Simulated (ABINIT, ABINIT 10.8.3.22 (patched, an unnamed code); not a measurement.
# KMgH3 (Pm-3m): G0W0 with ABINIT, start to end

Aim: the G0W0 gap of KMgH3 (Pm-3m) on LDA, step by step.

Main program and level: ABINIT 10.8.3.22 (patched build); LDA and many-body steps on it, plane waves.

**1. Starting point**

The structure is cubic, space group Pm-3m (No. 221). The conventional cell has a = 4.025 Å, b = 4.025 Å, c = 4.025 Å, α = 90.00°, β = 90.00°, γ = 90.00°. Nearest to K lie 12 H at 2.85 Å. Nearest to Mg lie 6 H at 2.01 Å. H has 2 Mg at 2.01 Å and 8 H at 2.85 Å and 4 K at 2.85 Å nearest. Farther neighbours are not listed.

The cell and positions come from the Crystallography Open Database and are kept as given unless a step says otherwise.

**2. Ground state**

This step: ABINIT 10.8.3.22 (patched build); DFT, LDA, plane waves, norm-conserving pseudopotentials.

The ground-state density comes first.

File run.abi:

```
acell 3*1.0 Angstrom
rprim 
  4.025000000000 0.000000000000 0.000000000000
  0.000000000000 4.025000000000 0.000000000000
  0.000000000000 0.000000000000 4.025000000000
ntypat 3
znucl 19 12 1
natom 5
typat 1 2 3 3 3
xred 
  0.000000000000 0.000000000000 0.000000000000
  0.500000000000 0.500000000000 0.500000000000
  0.000000000000 0.500000000000 0.500000000000
  0.500000000000 0.000000000000 0.500000000000
  0.500000000000 0.500000000000 0.000000000000
pp_dirpath "pseudos"
pseudos "K.upf, Mg.upf, H.upf"
ecut 38
ngkpt 6 6 6
nshiftk 1
shiftk 0 0 0
kptopt 1
chksymbreak 0
nband 17
occopt 1
tolvrs 1e-10
nstep 60
prtwf 0
optforces 0
optstress 0
indata_prefix "in"
outdata_prefix "out"
tmpdata_prefix "tmp"
```

Run with:

```
$ abinit run.abi > log
```

Numbers of over 12 decimals in the logs are rounded to 6 here.

The program printed:

```text
.Version 10.8.3.22 of ABINIT. v10.8.2 released Aug 2026.

 Symmetries : space group Pm -3 m (#221); Bravais cP (primitive cubic)
================================================================================
 Values of the parameters that define the memory need of the present run
     intxc =       0    ionmov =       0      iscf =       7    lmnmax =       6
     lnmax =       6     mgfft =      45  mpssoang =       3    mqgrid =    3001
     natom =       5  nloc_mem =       1    nspden =       1   nspinor =       1
    nsppol =       1      nsym =      48    n1xccc =    2501    ntypat =       3
    occopt =       1   xclevel =       1
-    mband =          17        mffmem =           1         mkmem =          20
       mpw =        4948          nfft =       91125          nkpt =          20
================================================================================
  Rough estimation (10% accuracy) of disk space for files :
================================================================================

--------------------------------------------------------------------------------
------------- Echo of variables that govern the present computation ------------
--------------------------------------------------------------------------------
 -outvars: echo values of preprocessed input variables --------
            acell      1.8897261259E+00  1.8897261259E+00  1.8897261259E+00 Bohr

      chksymbreak           0
             ecut      3.80000000E+01 Hartree
-          fftalg         112

              ixc       -1012
              kpt      0.00000000E+00  0.00000000E+00  0.00000000E+00
                       1.66666667E-01  0.00000000E+00  0.00000000E+00
                       3.33333333E-01  0.00000000E+00  0.00000000E+00
                       5.00000000E-01  0.00000000E+00  0.00000000E+00
                       1.66666667E-01  1.66666667E-01  0.00000000E+00
                       3.33333333E-01  1.66666667E-01  0.00000000E+00
                       5.00000000E-01  1.66666667E-01  0.00000000E+00
                       3.33333333E-01  3.33333333E-01  0.00000000E+00
                       5.00000000E-01  3.33333333E-01  0.00000000E+00
   [... 9 further rows ...]
                       5.00000000E-01  5.00000000E-01  3.33333333E-01
                       5.00000000E-01  5.00000000E-01  5.00000000E-01
         kptrlatt        6    0    0      0    6    0      0    0    6
          kptrlen      4.56368859E+01
P           mkmem          20
            natom           5
            nband          17
            ngfft          45      45      45
             nkpt          20
            nstep          60
             nsym          48
           ntypat           3
              occ      2.000000  2.000000  2.000000  2.000000  2.000000  2.000000
                       2.000000  2.000000  2.000000  2.000000  2.000000  0.000000
                       0.000000  0.000000  0.000000  0.000000  0.000000
        optforces           0
        optstress           0
            prtwf           0
            rprim      4.0250000000E+00  0.0000000000E+00  0.0000000000E+00
[...]
spgroup         221

           tolvrs      1.00000000E-10

             xred      0.0000000000E+00  0.0000000000E+00  0.0000000000E+00
[...]
znucl       19.00000   12.00000    1.00000

================================================================================

 chkinp: Checking input parameters for consistency.

================================================================================
== DATASET  1 ==================================================================
-   mpi_nproc: 1, omp_nthreads: -1 (-1 if OMP is not activated)

--- !DatasetInfo
iteration_state: {dtset: 1, }
dimensions: {natom: 5, nkpt: 20, mband: 17, nsppol: 1, nspinor: 1, nspden: 1, mpw: 4948, }
cutoff_energies: {ecut:  38.0, pawecutdg:  -1.0, }
electrons: {nelect:   2.20000000E+01, charge:   0.00000000E+00, occopt:   1.00000000E+00, tsmear:   1.00000000E-02, }

 Real(R)+Recip(G) space primitive vectors, cartesian coordinates (Bohr,Bohr^-1):
 R(1)=  7.6061477  0.0000000  0.0000000  G(1)=  0.1314726  0.0000000  0.0000000
 R(2)=  0.0000000  7.6061477  0.0000000  G(2)=  0.0000000  0.1314726  0.0000000
 R(3)=  0.0000000  0.0000000  7.6061477  G(3)=  0.0000000  0.0000000  0.1314726
 Unit cell volume ucvol=  4.4004213E+02 bohr^3
 Angles (23,13,12)=  9.00000000E+01  9.00000000E+01  9.00000000E+01 degrees

 getcut: wavevector=  0.0000  0.0000  0.0000  ngfft=  45  45  45
         ecut(hartree)=     38.000   => boxcut(ratio)=   2.08464

--- Pseudopotential description ------------------------------------------------
- K Generated using ONCVPSP code by D. R. Hamann
- 19.00000   9.00000  180309                  znucl, zion, pspdat
12 -1012 2 -1 2170                            pspcod,pspxc,lmax,lloc,mmax
     nproj     2     2     2
  pspatm : epsatm=    8.21740868
         --- l  ekb(1:nproj) -->
[...]
pspatm: atomic psp has been read  and splines computed

- Mg Generated using ONCVPSP code by D. R. Hamann
- 12.00000  10.00000  180309                  znucl, zion, pspdat
12 -1012 1 -1 1510                            pspcod,pspxc,lmax,lloc,mmax
     nproj     2     2     0
  pspatm : epsatm=    9.23542517
         --- l  ekb(1:nproj) -->
[...]
pspatm: atomic psp has been read  and splines computed

- H Generated using ONCVPSP code by D. R. Hamann
-  1.00000   1.00000  180309                  znucl, zion, pspdat
12 -1012 1 -1 1180                            pspcod,pspxc,lmax,lloc,mmax
     nproj     2     1     0
  pspatm : epsatm=    0.35439867
         --- l  ekb(1:nproj) -->
[...]
1   -0.275071
 pspatm: atomic psp has been read  and splines computed

   4.07352657E+02                                ecore*ucvol(ha*bohr**3)
--------------------------------------------------------------------------------

_setup2: Arith. and geom. avg. npw (full set) are    4921.532    4921.504

================================================================================

--- !BeginCycle
iteration_state: {dtset: 1, }
solver: {iscf: 7, nstep: 60, nline: 4, wfoptalg: 0, }
tolerances: {tolvrs: 1.00E-10, }

     iter   Etot(hartree)      deltaE(h)  residm     vres2
 ETOT  1  -90.923058457484    -9.092E+01 1.194E-01 1.530E+02
 ETOT  2  -90.979316714774    -5.626E-02 4.187E-03 9.813E-01
 ETOT  3  -90.979461289294    -1.446E-04 3.404E-03 4.593E-01
 ETOT  4  -90.979488543017    -2.725E-05 4.902E-04 2.483E-02
 ETOT  5  -90.979489966195    -1.423E-06 7.588E-04 1.370E-03
 ETOT  6  -90.979490061081    -9.489E-08 2.625E-04 1.519E-05
 ETOT  7  -90.979490066224    -5.143E-09 4.208E-04 1.428E-06
 ETOT  8  -90.979490066455    -2.315E-10 2.567E-04 1.337E-08
 ETOT  9  -90.979490066455     1.279E-13 6.955E-04 6.279E-10
 ETOT 10  -90.979490066453     2.089E-12 2.984E-04 9.652E-13

 At SCF step   10       vres2   =  9.65E-13 < tolvrs=  1.00E-10 =>converged.

--- !ResultsGS
iteration_state: {dtset: 1, }
comment   : Summary of ground state results
lattice_vectors:
- [  7.6061477,   0.0000000,   0.0000000, ]
- [  0.0000000,   7.6061477,   0.0000000, ]
- [  0.0000000,   0.0000000,   7.6061477, ]
lattice_lengths: [   7.60615,    7.60615,    7.60615, ]
lattice_angles: [ 90.000,  90.000,  90.000, ] # degrees, (23, 13, 12)
lattice_volume:   4.4004213E+02
convergence: {deltae:  2.089E-12, res2:  9.652E-13, residm:  2.984E-04, diffor:  0.000E+00, }
etotal    :  -9.09794901E+01
entropy   :   0.00000000E+00
fermie    :   6.84931933E-02
cartesian_stress_tensor: null
pressure_GPa: null
xred      :
- [  0.0000E+00,   0.0000E+00,   0.0000E+00,  K]
- [  5.0000E-01,   5.0000E-01,   5.0000E-01, Mg]
- [  0.0000E+00,   5.0000E-01,   5.0000E-01,  H]
- [  5.0000E-01,   0.0000E+00,   5.0000E-01,  H]
- [  5.0000E-01,   5.0000E-01,   0.0000E+00,  H]
cartesian_forces: null
force_length_stats: {min: null, max: null, mean: null, }

 Integrated electronic density in atomic spheres:
 ------------------------------------------------
 Atom  Sphere_radius  Integrated_density
[...]
================================================================================

 ----iterations are completed or convergence reached----

 Mean square residual over all n,k,spin=   20.950E-07; max=  29.842E-05
 reduced coordinates (array xred) for    5 atoms
       0.000000000000      0.000000000000      0.000000000000
       0.500000000000      0.500000000000      0.500000000000
       0.000000000000      0.500000000000      0.500000000000
       0.500000000000      0.000000000000      0.500000000000
       0.500000000000      0.500000000000      0.000000000000
 rms dE/dt=  0.0000E+00; max dE/dt=  0.0000E+00; dE/dt below (all hartree)
    1       0.000000000000      0.000000000000      0.000000000000
    2       0.000000000000      0.000000000000      0.000000000000
    3       0.000000000000      0.000000000000      0.000000000000
    4       0.000000000000      0.000000000000      0.000000000000
    5       0.000000000000      0.000000000000      0.000000000000

 cartesian coordinates (angstrom) at end:
    1      0.000000     0.000000     0.000000
    2      2.012500     2.012500     2.012500
    3      0.000000     2.012500     2.012500
    4      2.012500     0.000000     2.012500
    5      2.012500     2.012500     0.000000
 length scales=  1.889726125908  1.889726125908  1.889726125908 bohr
              =  1.000000000000  1.000000000000  1.000000000000 angstroms
 prteigrs : about to open file out_EIG
 Fermi (or HOMO) energy (hartree) =   0.06849   Average Vxc (hartree)=  -0.32899
 Eigenvalues (hartree) for nkpt=  20  k points:
 kpt#   1, nband= 17, wtk=  0.00463, kpt=  0.0000  0.0000  0.0000 (reduced coord)
  -2.64076   -1.44358   -1.44358   -1.44358   -0.98901   -0.38838   -0.38838   -0.38838
  -0.13851    0.05033    0.05033    0.27012    0.27012    0.27012    0.35639    0.35639
   0.38910
 prteigrs : prtvol=0 or 1, do not print more k-points.

--- !EnergyTerms
iteration_state     : {dtset: 1, }
comment             : Components of total free energy in Hartree
kinetic             :  4.56967110177000E+01
hartree             :  2.94518974163122E+01
xc                  : -1.49458860104540E+01
Ewald energy        : -4.64833495829085E+01
psp_core            :  9.25712859590245E-01
local_psp           : -9.14724347043657E+01
non_local_psp       : -1.41521410623275E+01
total_energy        : -9.09794900664532E+01
total_energy_eV     : -2.47567804466065E+03
band_energy         : -1.83653545964211E+01

== END DATASET(S) ==============================================================
================================================================================

 -outvars: echo values of variables after computation  --------
           etotal     -9.0979490066E+01
            nband          17
             nkpt          20
          spgroup         221
 [... the other variables as echoed above ...]

 Calculation completed.
```

It took 42 s on 1 MPI rank of Arm Neoverse V2, shared host; peak memory 0.1 GiB.

This step gave:

```
total energy               : -2475.6780 eV
gap                        : 2.048 eV
k of the valence top       : 0.5, 0, 0
k of the conduction bottom : 0.5, 0.5, 0.5
least direct gap           : 4.216 eV
```

The gap is indirect, with the least direct gap 2.17 eV higher.

(Part 1 of 3 ends here.)

[Paths, hosts, dates, memory and timing lines, banners, echoed tables and standing remarks are left out of the program output.]

[Logs are printed without paths, hosts, clocks, repeated set-up lines and the standing remarks that a program may print on its own settings, such as how far it seeks lower states.]

[Runs of the session that timed out or met a known fault of the program may be left out.]

[Hosts, paths, dates, database ids (printed as entryN), source tags and the programs' standing remarks are cut or masked in the printed files.]

[G0W0 gaps are taken among the corrected bands and points alone; a level outside them can change the order at an edge.]

[Where the unnamed code stands beside ABINIT at settings called matched, ABINIT's density can come from a denser mesh and the files from another edition; pairs whose starting gaps differed by over 0.03 eV were left out, so agreement reads better than it is.]
